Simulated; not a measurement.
Planning a run of the program on SiO2 (I-42d). The input:

```yaml
crystal:
  lattice:
    - [-2.37405, 2.37405, 3.744]
    - [2.37405, -2.37405, 3.744]
    - [2.37405, 2.37405, -3.744]
  atoms:
    - { symbol: Si, position: [0.0, 0.0, 0.0] }
    - { symbol: Si, position: [0.75, 0.25, 0.5] }
    - { symbol: O, position: [0.99838, 0.625, 0.87338] }
    - { symbol: O, position: [0.375, 0.24838, 0.37338] }
    - { symbol: O, position: [0.75162, 0.125, 0.12662] }
    - { symbol: O, position: [0.875, 0.00162, 0.62662] }
kpoints:
  mp_grid: { grid: [4, 4, 4] }
hamiltonian:
  xc: lda
  pseudopotentials: { kind: all_electron }
scf:
  occupations: { method: fixed }
gw:
  n_empty_bands: 352
  ecut_chi: 150.0
  qp_bands: [v6, c3]
  qp_kpoints: [[0, 0, 0]]
  screening: { model: contour_deformation }
```

```sh
dft run input.yaml --threads 3 --pin off --max-ram 92160MiB --backend cuda --events-out ev --progress --plain --runs-dir out --devices 1 --max-vram 13GiB
```

Question: Estimate wall time and host memory on 1 × NVIDIA H100 80GB HBM3 (shared by 6 runs) with 3 threads of AMD EPYC 7R13 (Zen 3), shared host.

It took 61 s; on shared hardware allow 30 s to 2 min. Peak host memory was 4.1 GiB. The sizes that set the cost: 25915 plane waves a state, 13 irreducible k points, 382 bands summed, 355 plane waves in the screening and 8 SCF cycles.

The screening grows as filled bands × empty bands × pairs of k points, times the square of the screening basis for the matrix.

[Paths, hosts, dates, memory and timing lines, banners, echoed tables and standing remarks are left out of the program output.]

[Logs are printed without paths, hosts, clocks, repeated set-up lines and the standing remarks that a program may print on its own settings, such as how far it seeks lower states.]

[Runs of the session that timed out or met a known fault of the program may be left out.]

[Cells called generated may have been cut or substituted from an entry of the Crystallography Open Database or the Materials Project.]

[Hosts, paths, dates, database ids (printed as entryN), source tags and the programs' standing remarks are cut or masked in the printed files.]
